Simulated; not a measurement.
# Li2CuO2: parallel and opposed starts

Wanted: the moments of Li2CuO2 and the energy of each order that was tried.

Program: an electronic-structure code. Level of theory: PBEsol with U = 7.8 eV on Cu d; plane-wave spin-polarised DFT, collinear, default PAW files, self-consistent single point. Results are calculated unless marked as measured.

## (1) Set-up

Symmetry: C2/m, No. 12, monoclinic system. Conventional cell: a = 6.503 Å, b = 2.869 Å, c = 5.295 Å, α = 90.00°, β = 103.22°, γ = 90.00°. Nearest to Li lie 4 O at 1.98 to 2.02 Å. Cu has 4 O at 1.99 Å nearest. O has 4 Li at 1.98 to 2.02 Å and 2 Cu at 1.99 Å nearest. Farther neighbours and most contacts between anions are not listed.

Coordinates:

```cif
data_structure
_symmetry_space_group_name_H-M 'C2/m'
_symmetry_Int_Tables_number 12
_cell_length_a 6.5030
_cell_length_b 2.8689
_cell_length_c 5.2947
_cell_angle_alpha 90.000
_cell_angle_beta 103.217
_cell_angle_gamma 90.000
_cell_volume 96.16
loop_
_atom_site_label
_atom_site_type_symbol
_atom_site_symmetry_multiplicity
_atom_site_Wyckoff_symbol
_atom_site_fract_x
_atom_site_fract_y
_atom_site_fract_z
_atom_site_occupancy
Li1 Li 4 i 0.67201 0.50000 0.64662 1
Cu1 Cu 2 b 0.00000 0.50000 0.00000 1
O1 O 4 i 0.60545 0.50000 0.25683 1
```

## (2) Start 1: ferro +

A self-consistent run from these starting moments shows which magnetic state they lead to.

All moments start parallel, the simplest order.

input.yaml reads:

```yaml
crystal:
  lattice:
    - [3.251525, -1.434435, 0.0]
    - [3.251525, 1.434435, 0.0]
    - [-1.210571, 0.0, 5.154454]
  atoms:
    - { symbol: Li, position: [0.172008, 0.172008, 0.646616] }
    - { symbol: Li, position: [0.827992, 0.827992, 0.353384] }
    - { symbol: Cu, position: [0.5, 0.5, 0.0], spin: 1.0 }
    - { symbol: O, position: [0.105455, 0.105455, 0.25683] }
    - { symbol: O, position: [0.894545, 0.894545, 0.74317] }
magnetization:
  spin_polarized: true
kpoints:
  mp_grid: { grid: [12, 12, 6] }
hamiltonian:
  xc: pbesol
  hubbard:
    sites: [{ species: Cu, l: d, u_eff: 7.8 }]
    projectors: ortho-atomic
scf:
  occupations: { method: fermi_dirac, width: 0.05 }
checkpoint:
  write: ground.run
  compress: false
  write_wavefunctions: false
  write_every: 100000
```

The run is started by

```console
> dft run input.yaml --threads 4 --pin off --max-ram 8192MiB --backend cpu --events-out ev --progress --plain --runs-dir out
```

Numbers of over 12 decimals in the logs are rounded to 6 here.

Output:

```text
Engine: dft, aarch64-unknown-linux-gnu
Pseudopotentials: kind: paw
Pseudopotential: Li, paw, valence charge 3, recommended cutoff 420 eV (normal), Li.paw
Pseudopotential: Cu, paw, valence charge 19, recommended cutoff 420 eV (normal), Cu.paw
Pseudopotential: O, paw, valence charge 6, recommended cutoff 420 eV (normal), O.paw
Functional definition: PBEsol
  exchange = pbesol_x
  correlation = pbesol_c
Crystal: 5 atoms, lattice volume = 48.082 Å³
Basis set: ecut = 420 eV, 931 PW (Γ)
Bands: 24, of which v1, the nominal top of the filled ones, is band 19 counted from 1 (18 counted from 0)
Symmetry: 4 space group operations
Space group: C2/m (ITA 12), of the structure as read, at distance tolerance 3.6e-5 Å
Magnetic group: BNS 12.58 (UNI 65), of the structure as read, at distance tolerance 3.6e-5 Å
k-points: 242 of 864
Non-local potential: Li, projectors of the file, l = 0: 3, l = 1: 2, l = 2: 1
Non-local potential: Cu, projectors of the file, l = 0: 3, l = 1: 2, l = 2: 3, l = 3: 1
Non-local potential: O, projectors of the file, l = 0: 2, l = 1: 2, l = 2: 1
PAW form: soft (Blöchl's): semilocal exchange-correlation on the pseudo side does not see the compensation charge
PAW frozen core: Cu, regenerated for the run's functional, and the local potential with it (the file was generated under x = pbe(κ = 0.804, μ = 0.219515), c = pbe(β = 0.066725))
PAW frozen core: O, regenerated for the run's functional, and the local potential with it (the file was generated under x = pbe(κ = 0.804, μ = 0.219515), c = pbe(β = 0.066725))
PAW one-centre angular grid: Li, 110 points (default); XC on 64 Gauss nodes
PAW one-centre angular grid: Cu, 590 points (default); XC on 64 Gauss nodes
PAW one-centre angular grid: O, 110 points (default); XC on 64 Gauss nodes
Initial density: superposition of atomic densities (chi_scale 0.1, normalization cell, long waves kept (reshape's long-wave potential 0.16 eV rms))
Starting moments: Σ|m| = 1 μB on 1 of 5 sites
Initial wavefunctions: pseudopotential atomic-orbital guess
Functional: x = pbesol(κ = 0.804, μ = 0.123457), c = pbesol(β = 0.046)
SCF iter   1: F=—  HF=-8117.085545 eV  |F-HF|=—  |Δ(HF+E_count)|=         —  Δρ=1.20e-1 (↑2.92e-2 ↓1.20e-1)  dr2=4.18e0  dr2_m=1.63e0  M=0.318 μB ∫|m|=0.343 μB  β_m=0.30  ethr=3.10e-3  ⟨swp⟩=5.2  Hψ=45056  notcnv=0
preconditioner: auto → Kerker (q_TF=auto, 2.612 Å⁻¹)  [metal: Δε(μ)=0.006 eV  Ē_g=13.900 eV  σ=0.050 eV  W_gap=0.03  n_scr=18 (ndim 8)  ℏωp=26.8 eV  f_vac=0.000  D(μ)=2.07/eV (n_scr^D=20)]
spin=Collinear: Kerker preconditioning applied to the charge; magnetization (m = ρ↑ − ρ↓) channel mixes plain (no charge-response kernel on spin).
SCF iter   2: F=—  HF=-8116.375636 eV  |F-HF|=—  |Δ(HF+E_count)|=   7.10e-1  Δρ=4.55e-2 (↑2.77e-2 ↓4.55e-2)  dr2=4.63e-1  dr2_m=4.73e-1  M=0.553 μB ∫|m|=0.586 μB  β_m=0.30  ethr=3.10e-3  ⟨swp⟩=2.0  Hψ=25784  notcnv=0  defer=484
SCF iter   3: F=—  HF=-8116.484248 eV  |F-HF|=—  |Δ(HF+E_count)|=   1.09e-1  Δρ=2.50e-2 (↑2.02e-2 ↓2.50e-2)  dr2=2.86e-1  dr2_m=1.63e-1  M=0.698 μB ∫|m|=0.734 μB  β_m=0.30  ethr=1.25e-3  ⟨swp⟩=2.0  Hψ=17693  notcnv=0  defer=484
SCF iter   4: F=—  HF=-8116.721331 eV  |F-HF|=—  |Δ(HF+E_count)|=   2.37e-1  Δρ=1.65e-2 (↑1.65e-2 ↓9.61e-3)  dr2=6.14e-2  dr2_m=6.23e-2  M=0.829 μB ∫|m|=0.870 μB  β_m=1.00  ethr=7.72e-4  ⟨swp⟩=2.6  Hψ=23089  notcnv=0  defer=484
SCF iter   5: F=—  HF=-8116.776014 eV  |F-HF|=—  |Δ(HF+E_count)|=   5.47e-2  Δρ=1.85e-2 (↑7.94e-3 ↓1.85e-2)  dr2=2.20e-1  dr2_m=3.08e-2  M=0.957 μB ∫|m|=1.028 μB  β_m=1.00  ethr=1.66e-4  ⟨swp⟩=2.0  Hψ=25304  notcnv=0  defer=484
SCF iter   6: F=—  HF=-8116.798766 eV  |F-HF|=—  |Δ(HF+E_count)|=   2.28e-2  Δρ=1.99e-2 (↑9.00e-3 ↓1.99e-2)  dr2=2.25e-1  dr2_m=1.53e-2  M=0.937 μB ∫|m|=1.015 μB  β_m=0.30  ethr=1.66e-4  ⟨swp⟩=3.2  Hψ=24085  notcnv=0  defer=484
SCF iter   7: F=—  HF=-8116.828217 eV  |F-HF|=—  |Δ(HF+E_count)|=   2.95e-2  Δρ=4.62e-3 (↑2.80e-3 ↓4.62e-3)  dr2=1.74e-2  dr2_m=3.84e-3  M=0.991 μB ∫|m|=1.074 μB  β_m=1.00  ethr=1.66e-4  ⟨swp⟩=2.2  Hψ=25977  notcnv=0  defer=484
SCF iter   8: F=—  HF=-8116.869497 eV  |F-HF|=—  |Δ(HF+E_count)|=   4.13e-2  Δρ=6.86e-3 (↑2.56e-3 ↓6.86e-3)  dr2=4.47e-2  dr2_m=2.72e-3  M=0.999 μB ∫|m|=1.086 μB  β_m=1.00  ethr=4.71e-5  ⟨swp⟩=1.0  Hψ=11871  notcnv=0  defer=484
SCF iter   9: F=—  HF=-8116.902523 eV  |F-HF|=—  |Δ(HF+E_count)|=   3.30e-2  Δρ=8.57e-3 (↑4.14e-3 ↓8.57e-3)  dr2=7.91e-2  dr2_m=2.33e-3  M=1.000 μB ∫|m|=1.089 μB  β_m=1.00  ethr=4.71e-5  ⟨swp⟩=1.0  Hψ=12320  notcnv=0  defer=484
SCF iter  10: F=—  HF=-8116.950787 eV  |F-HF|=—  |Δ(HF+E_count)|=   4.83e-2  Δρ=1.46e-2 (↑7.75e-3 ↓1.46e-2)  dr2=2.22e-1  dr2_m=5.27e-3  M=1.000 μB ∫|m|=1.090 μB  β_m=1.00  ethr=4.71e-5  ⟨swp⟩=1.5  Hψ=11838  notcnv=0  defer=484
[...]
spin-set hold released at iteration 15 (site moments' squared step at or under half its running peak, from the soft ceiling on): the magnetisation degrees of freedom join the quasi-Newton model from the next iteration; the mixer history was flushed
SCF iter  16: F=—  HF=-8116.937552 eV  |F-HF|=—  |Δ(HF+E_count)|=   5.90e-2  Δρ=9.82e-3 (↑9.82e-3 ↓3.70e-3)  dr2=5.57e-2  dr2_m=1.60e-2  M=1.000 μB ∫|m|=1.074 μB  β_m=0.35  ethr=4.71e-5  ⟨swp⟩=2.2  Hψ=25408  notcnv=0  defer=560
SCF iter  17: F=—  HF=-8116.929817 eV  |F-HF|=—  |Δ(HF+E_count)|=   7.73e-3  Δρ=6.28e-3 (↑6.28e-3 ↓3.90e-3)  dr2=2.23e-2  dr2_m=9.52e-3  M=1.000 μB ∫|m|=1.076 μB  β_m=0.55  ethr=4.71e-5  ⟨swp⟩=2.1  Hψ=15389  notcnv=0  defer=521
SCF iter  18: F=—  HF=-8116.932418 eV  |F-HF|=—  |Δ(HF+E_count)|=   2.60e-3  Δρ=5.81e-3 (↑1.06e-3 ↓5.81e-3)  dr2=8.91e-3  dr2_m=3.95e-3  M=1.000 μB ∫|m|=1.079 μB  β_m=0.77  ethr=4.71e-5  ⟨swp⟩=2.1  Hψ=18005  notcnv=0  defer=521
SCF iter  19: F=—  HF=-8116.939254 eV  |F-HF|=—  |Δ(HF+E_count)|=   6.84e-3  Δρ=3.95e-3 (↑1.14e-3 ↓3.95e-3)  dr2=9.17e-3  dr2_m=1.26e-3  M=1.000 μB ∫|m|=1.084 μB  β_m=0.79  ethr=2.41e-5  ⟨swp⟩=2.0  Hψ=20398  notcnv=0  defer=504
SCF iter  20: F=—  HF=-8116.937740 eV  |F-HF|=—  |Δ(HF+E_count)|=   1.51e-3  Δρ=4.50e-4 (↑4.50e-4 ↓4.24e-4)  dr2=2.91e-4  dr2_m=7.12e-6  M=1.000 μB ∫|m|=1.087 μB  β_m=0.86  ethr=2.41e-5  ⟨swp⟩=2.3  Hψ=21876  notcnv=0  defer=497
SCF iter  21: F=—  HF=-8116.938100 eV  |F-HF|=—  |Δ(HF+E_count)|=   3.60e-4  Δρ=1.14e-4 (↑9.82e-5 ↓1.14e-4)  dr2=1.45e-5  dr2_m=2.31e-6  M=1.000 μB ∫|m|=1.087 μB  β_m=0.93  ethr=7.86e-7  ⟨swp⟩=2.1  Hψ=19624  notcnv=0  defer=497
SCF iter  22: F=—  HF=-8116.938096 eV  |F-HF|=—  |Δ(HF+E_count)|=   3.65e-6  Δρ=5.45e-5 (↑2.29e-5 ↓5.45e-5)  dr2=2.49e-6  dr2_m=2.97e-7  M=1.000 μB ∫|m|=1.088 μB  β_m=0.96  ethr=3.91e-8  ⟨swp⟩=1.8  Hψ=15399  notcnv=0  defer=497
SCF iter  23: F=—  HF=-8116.938096 eV  |F-HF|=—  |Δ(HF+E_count)|=   1.24e-8  Δρ=9.30e-6 (↑5.84e-6 ↓9.30e-6)  dr2=1.53e-7  dr2_m=6.53e-9  M=1.000 μB ∫|m|=1.088 μB  β_m=0.98  ethr=6.74e-9  ⟨swp⟩=2.0  Hψ=15660  notcnv=0  defer=497
SCF iter  24: F=—  HF=-8116.938096 eV  |F-HF|=—  |Δ(HF+E_count)|=   2.33e-8  Δρ=1.15e-5 (↑4.24e-6 ↓1.15e-5)  dr2=1.21e-7  dr2_m=6.85e-9  M=1.000 μB ∫|m|=1.088 μB  β_m=0.99  ethr=2.70e-10  ⟨swp⟩=2.0  Hψ=22472  notcnv=0
SCF iter  25: F=-8116.938096 eV  HF=-8116.938096 eV  |F-HF|=5.08e-9  |Δ(HF+E_count)|=   1.87e-8  Δρ=1.06e-6 (↑1.06e-6 ↓9.44e-7)  dr2=3.39e-9  dr2_m=2.29e-10  M=1.000 μB ∫|m|=1.088 μB  ethr=2.70e-10  ⟨swp⟩=2.0  Hψ=22508  notcnv=0
SCF 1 converged in 25 iterations: F = -8116.938096 eV  dr2 = 3.39e-9
  greatest PAW one-centre occupation: 1.000 electrons in one spin orbital (limit 2), on the Cu atom at site 2 (counted from 0), in its partial waves of l = 0
SCF converged after 25 iterations
Magnetization: 1.0000 μB (19.0000 up, 18.0000 down)
Absolute magnetization: 1.0747 μB (∫|ρ↑−ρ↓|, with the PAW one-centre terms)
Spin contamination: 0.0014 ħ² per cell (⟨S²⟩ above its minimum at these occupations)
Per-site moments (μB) at R_I (Å): [(0.00395008, 0.818670), (0.00395008, 0.818670), (0.584888, 0.819892), (0.188443, 0.818670), (0.188443, 0.818670)]
Free energy (F): -8116.938096 eV
Harris-Foulkes:  -8116.938096 eV  (|F-HF|=5.08e-9)
Internal energy: -8116.938092 eV  (E = F + TS)
E sigma→0 (E₀):  -8116.938094 eV
Entropy (-TS):   -0.000004 eV (-0.001 meV/atom)
Fermi energy:    6.869896 eV
--- Per-component energies (eV) ---
  E_band       = -726.519450
  E_kinetic    = 690.855567
  E_local      = -6658.104245  (includes V_loc(G=0)·N_el)
  E_nonlocal   = 422.881078
  E_hartree    = 2861.266091
  E_xc         = -255.653227
  E_vxc        = -329.531050  (∫ρ·V_xc dr)
  E_hubbard    = 1.141646  (on-site DFT+U / exact-exchange correction)
  E_vhub       = -34.446816  (the Hubbard potential's part of the band-sum identity)
  E_paw        = -1968.539031  (= ΣΔE_a)
  E_vpaw       = -540.713122  (= ΣTr[D̂ρ^β])
  E_aug_tail   = 0.005290  (compensation charges beyond the density's cutoff)
  E_ewald      = -3211.068041
  E_core_change = 0.276778  (= ΣΔE_core)
  E_smearing   = -0.000004  (= −TS)
  E_closure    = 0.000000  (closes the sum)
  Σ components = -8116.938096   (vs F -8116.938096, Δ=0.00e0)
Occupation matrices written to <dir>
```

The job ended after 20 s (4 threads of Arm Neoverse V1, shared host; peak memory 0.72 GiB; 76 s of CPU time).

Site moment by atom:

| atom | site moment (μB) |
| --- | --- |
| Li1 | 0.004 |
| Li2 | 0.004 |
| Cu3 | 0.585 |
| O4 | 0.188 |
| O5 | 0.188 |

The run ends ferromagnetic, with moments up to 0.585 μB.

## (3) Order 2, typed as antiferro q=(0,1/2,1/2) +−

Wavevectors q are in fractions of the reciprocal vectors of the first cell as typed.

Now an order with opposed moments, at the same cutoff and smearing.

To compare like with like, the orbital state of the lowest run so far is carried over.

This order needs a doubled cell of 10 atoms.

input.yaml reads:

```yaml
crystal:
  lattice:
    - [3.251525, -1.434435, 0.0]
    - [6.50305, 2.86887, 0.0]
    - [2.040954, 1.434435, 5.154454]
  atoms:
    - { symbol: Li, position: [0.172008, 0.762696, 0.646616] }
    - { symbol: Li, position: [0.172008, 0.262696, 0.646616] }
    - { symbol: Li, position: [0.827992, 0.237304, 0.353384] }
    - { symbol: Li, position: [0.827992, 0.737304, 0.353384] }
    - { symbol: Cu, position: [0.5, 0.25, 0.0], spin: 1.0 }
    - { symbol: Cu, position: [0.5, 0.75, 0.0], spin: -1.0 }
    - { symbol: O, position: [0.105455, 0.9243125, 0.25683] }
    - { symbol: O, position: [0.105455, 0.4243125, 0.25683] }
    - { symbol: O, position: [0.894545, 0.0756875, 0.74317] }
    - { symbol: O, position: [0.894545, 0.5756875, 0.74317] }
magnetization:
  spin_polarized: true
kpoints:
  mp_grid: { grid: [11, 6, 6] }
hamiltonian:
  xc: pbesol
  hubbard:
    occupation_matrices:
      a2_more:
        matrix:
          - [0.9966, 0.0018, 0.0, 0.0037, 0.0]
          - [0.0018, 0.9956, 0.0, -0.0048, 0.0]
          - [0.0, 0.0, 0.9954, 0.0, 0.001]
          - [0.0037, -0.0048, 0.0, 0.9882, 0.0]
          - [0.0, 0.0, 0.001, 0.0, 0.9976]
      a2_less:
        matrix:
          - [0.9964, 0.0021, 0.0, 0.0042, 0.0]
          - [0.0021, 0.9953, 0.0, -0.0055, 0.0]
          - [0.0, 0.0, 0.5031, 0.0, 0.1415]
          - [0.0042, -0.0055, 0.0, 0.9869, 0.0]
          - [0.0, 0.0, 0.1415, 0.0, 0.9575]
    sites:
      - { site: 4, l: d, u_eff: 7.8, starting_ns: [{ spin: up, occupation_matrix: a2_more }, { spin: down, occupation_matrix: a2_less }] }
      - { site: 5, l: d, u_eff: 7.8, starting_ns: [{ spin: up, occupation_matrix: a2_less }, { spin: down, occupation_matrix: a2_more }] }
    projectors: ortho-atomic
scf:
  occupations: { method: fermi_dirac, width: 0.05 }
  lower_state_search: "off"
checkpoint:
  write: ground.run
  compress: false
  write_wavefunctions: false
  write_every: 100000
output:
  write_density: true
  write_potential: true
  elf: true
  volumetric_format: npy
```

Output:

```text
[...]
Crystal: 10 atoms, lattice volume = 96.164 Å³
Basis set: ecut = 420 eV, 1873 PW (Γ)
Bands: 48, of which v1, the nominal top of the filled ones, is band 37 counted from 1 (36 counted from 0)
Symmetry: 2 space group operations
[...]
k-points: 200 of 396
[...]
Starting moments: Σ|m| = 2 μB on 2 of 10 sites
Starting magnetic order: antiferromagnet; a translation exchanges its spin sublattices: spin-degenerate at every k-point
[...]
SCF iter   1: F=—  HF=-16233.939804 eV  |F-HF|=—  |Δ(HF+E_count)|=         —  Δρ=5.31e-2 (↑5.31e-2 ↓5.31e-2)  dr2=3.37e0  dr2_m=9.83e-1  M=0.000 μB ∫|m|=1.552 μB  β_m=0.30  ethr=3.10e-3  ⟨swp⟩=5.7  Hψ=33576  notcnv=0  defer=156
[...]
spin=Collinear: Resta preconditioning applied to the charge; magnetization (m = ρ↑ − ρ↓) channel mixes plain (no charge-response kernel on spin).
SCF iter   2: F=—  HF=-16233.594406 eV  |F-HF|=—  |Δ(HF+E_count)|=   3.45e-1  Δρ=2.52e-2 (↑2.52e-2 ↓2.52e-2)  dr2=1.35e0  dr2_m=2.41e-1  M=0.000 μB ∫|m|=1.747 μB  β_m=0.30  ethr=3.10e-3  ⟨swp⟩=2.1  Hψ=16635  notcnv=0  defer=963
[...]
SCF iter   7: F=—  HF=-16233.847352 eV  |F-HF|=—  |Δ(HF+E_count)|=   9.76e-3  Δρ=1.10e-3 (↑1.10e-3 ↓1.10e-3)  dr2=1.93e-3  dr2_m=5.59e-4  M=0.000 μB ∫|m|=1.786 μB  β_m=0.30  ethr=3.86e-6  ⟨swp⟩=2.0  Hψ=13069  notcnv=0  defer=925
[...]
spin-set hold released at iteration 7 (site moments contracting): the magnetisation degrees of freedom join the quasi-Newton model from the next iteration; the mixer history was flushed
SCF iter   8: F=—  HF=-16233.851078 eV  |F-HF|=—  |Δ(HF+E_count)|=   3.73e-3  Δρ=7.42e-4 (↑7.42e-4 ↓7.42e-4)  dr2=8.40e-4  dr2_m=2.92e-4  M=0.000 μB ∫|m|=1.786 μB  β_m=0.65  ethr=2.61e-6  ⟨swp⟩=1.0  Hψ=8669  notcnv=0  defer=925
[...]
SCF iter  14: F=-16233.854832 eV  HF=-16233.854832 eV  |F-HF|=2.54e-8  |Δ(HF+E_count)|=   2.16e-7  Δρ=3.98e-6 (↑3.98e-6 ↓3.98e-6)  dr2=4.60e-8  dr2_m=6.75e-10  M=0.000 μB ∫|m|=1.786 μB  ethr=1.35e-10  ⟨swp⟩=8.5  Hψ=37457  notcnv=0
SCF 1 converged in 14 iterations: F = -16233.854832 eV  dr2 = 4.60e-8
[...]
SCF converged after 14 iterations
Magnetization: 0.0000 μB (37.0000 up, 37.0000 down)
Absolute magnetization: 1.7863 μB (∫|ρ↑−ρ↓|, with the PAW one-centre terms)
[...]
Per-site moments (μB) at R_I (Å): [(0.00353036, 0.818670), (-0.00353036, 0.818670), (-0.00353036, 0.818670), (0.00353036, 0.818670), (0.590323, 0.819892), (-0.590323, 0.819892), (0.00169409, 0.818670), (-0.00169409, 0.818670), (-0.00169409, 0.818670), (0.00169409, 0.818670)]
Free energy (F): -16233.854832 eV
[...]
Internal energy: -16233.854831 eV  (E = F + TS)
E sigma→0 (E₀):  -16233.854832 eV
Entropy (-TS):   -0.000001 eV (-0.000 meV/atom)
Fermi energy:    6.822703 eV
[...]
--- Specified on-site occupations, and those of the state reported ---
  electrons in the specified blocks: 18.8252 specified, 18.8268 found
  site 5 (l=d) ↑: largest change of an orbital's occupation 0.0043; electrons 4.4392 specified, 4.4378 found; spectral distance 0.0045
  site 4 (l=d) ↓: largest change of an orbital's occupation 0.0043; electrons 4.4392 specified, 4.4378 found; spectral distance 0.0045
[...]
--- Band table (eV; the first three rows and the last of 400) ---
  k-point 0 ↑: bands = [... 33 lower, 4.7818, 5.1108, 5.1125, 6.0181, 8.0042, 9.2041, 11.1169, 13.0712, ... 7 higher]
  k-point 1 ↑: bands = [... 33 lower, 4.9258, 4.9604, 5.0800, 6.0803, 8.0370, 9.4713, 11.2368, 13.0459, ... 7 higher]
  k-point 2 ↑: bands = [... 33 lower, 5.0186, 5.0945, 5.1586, 6.1802, 8.0942, 10.0289, 11.6254, 12.4198, ... 7 higher]
  k-point 199 ↓: bands = [... 33 lower, 4.8943, 5.0035, 5.0882, 6.0177, 7.9491, 10.4968, 11.8755, 13.1004, ... 7 higher]
Occupation matrices written to <dir>
```

Wall time 25 s (4 threads); peak memory 1.5 GiB.

Site moment by atom:

```
atom  site moment (μB)
 Li1             0.004
 Li2            -0.004
 Li3            -0.004
 Li4             0.004
 Cu5             0.590
 Cu6            -0.590
  O7             0.002
  O8            -0.002
  O9            -0.002
 O10             0.002
```

The run ends antiferromagnetic, with moments up to 0.590 μB, 2.14 meV an atom above the first run in free energy.

## (4) Start 3: antiferro q=(1/2,1/2,0) +−

The density is converged from the given moments; the state reached depends on that start.

To compare like with like, the orbital state of the lowest run so far is carried over.

The cell is doubled to 10 atoms to hold this order.

This run holds the same structure in another cell (a 3.554 → 7.108 Å, b 7.108 → 6.503 Å, c 5.726 → 5.295 Å, α 64.7 → 103.2°, β 77.0 → 102.1°, γ 47.6 → 23.8°).

input.yaml, the sections that differ from step 3:

```yaml
crystal:
  lattice:
    - [6.50305, -2.86887, 0.0]
    - [6.50305, 0.0, 0.0]
    - [-1.210571, 0.0, 5.154454]
  atoms:
    - { symbol: Li, position: [0.0, 0.172008, 0.646616] }
    - { symbol: Li, position: [0.5, 0.172008, 0.646616] }
    - { symbol: Li, position: [0.0, 0.827992, 0.353384] }
    - { symbol: Li, position: [0.5, 0.827992, 0.353384] }
    - { symbol: Cu, position: [0.0, 0.5, 0.0], spin: 1.0 }
    - { symbol: Cu, position: [0.5, 0.5, 0.0], spin: -1.0 }
    - { symbol: O, position: [0.0, 0.105455, 0.25683] }
    - { symbol: O, position: [0.5, 0.105455, 0.25683] }
    - { symbol: O, position: [0.0, 0.894545, 0.74317] }
    - { symbol: O, position: [0.5, 0.894545, 0.74317] }
kpoints:
  mp_grid: { grid: [6, 12, 6] }
# magnetization, hamiltonian, scf, checkpoint: as in step 3
# output: removed
```

Output:

```text
[...]
Crystal: 10 atoms, lattice volume = 96.164 Å³
Basis set: ecut = 420 eV, 1865 PW (Γ)
Bands: 48, of which v1, the nominal top of the filled ones, is band 37 counted from 1 (36 counted from 0)
Symmetry: 4 space group operations
[...]
k-points: 134 of 432
[...]
Starting moments: Σ|m| = 2 μB on 2 of 10 sites
[...]
Free energy (F): -16233.887442 eV
[...]
Internal energy: -16233.887440 eV  (E = F + TS)
E sigma→0 (E₀):  -16233.887441 eV
Entropy (-TS):   -0.000001 eV (-0.000 meV/atom)
Fermi energy:    6.924489 eV
[...]
--- Specified on-site occupations, and those of the state reported ---
  electrons in the specified blocks: 18.8252 specified, 18.8426 found
[...]
Occupation matrices written to <dir>
[key lines of the parts left out:]
SCF converged after 14 iterations
Magnetization: 0.0000 μB (37.0000 up, 37.0000 down)
```

The job ended after 13 s (4 threads; peak memory 1.1 GiB; 49 s of CPU time).

Site moment by atom:

```csv
atom,site moment (μB)
Li1,0.001
Li2,-0.001
Li3,0.001
Li4,-0.001
Cu5,0.581
Cu6,-0.581
O7,-0.186
O8,0.186
O9,-0.186
O10,0.186
```

The run ends antiferromagnetic, with moments up to 0.581 μB, 1.12 meV an atom below the first run in free energy.

(Continued in part 2 of 2.)

[Logs and program files are shortened in this print: banners, set-up blocks, solver, clock and traceback lines can be left out without a mark of their own.]

[Logs are printed without paths, hosts, clocks, repeated set-up lines and the standing remarks that a program may print on its own settings, such as how far it seeks lower states.]

[Hosts, paths, dates, database ids (printed as entryN), source tags and the programs' standing remarks are cut or masked in the printed files.]

[Where a cell is said to come from a database of computed structures, the database is the Materials Project.]
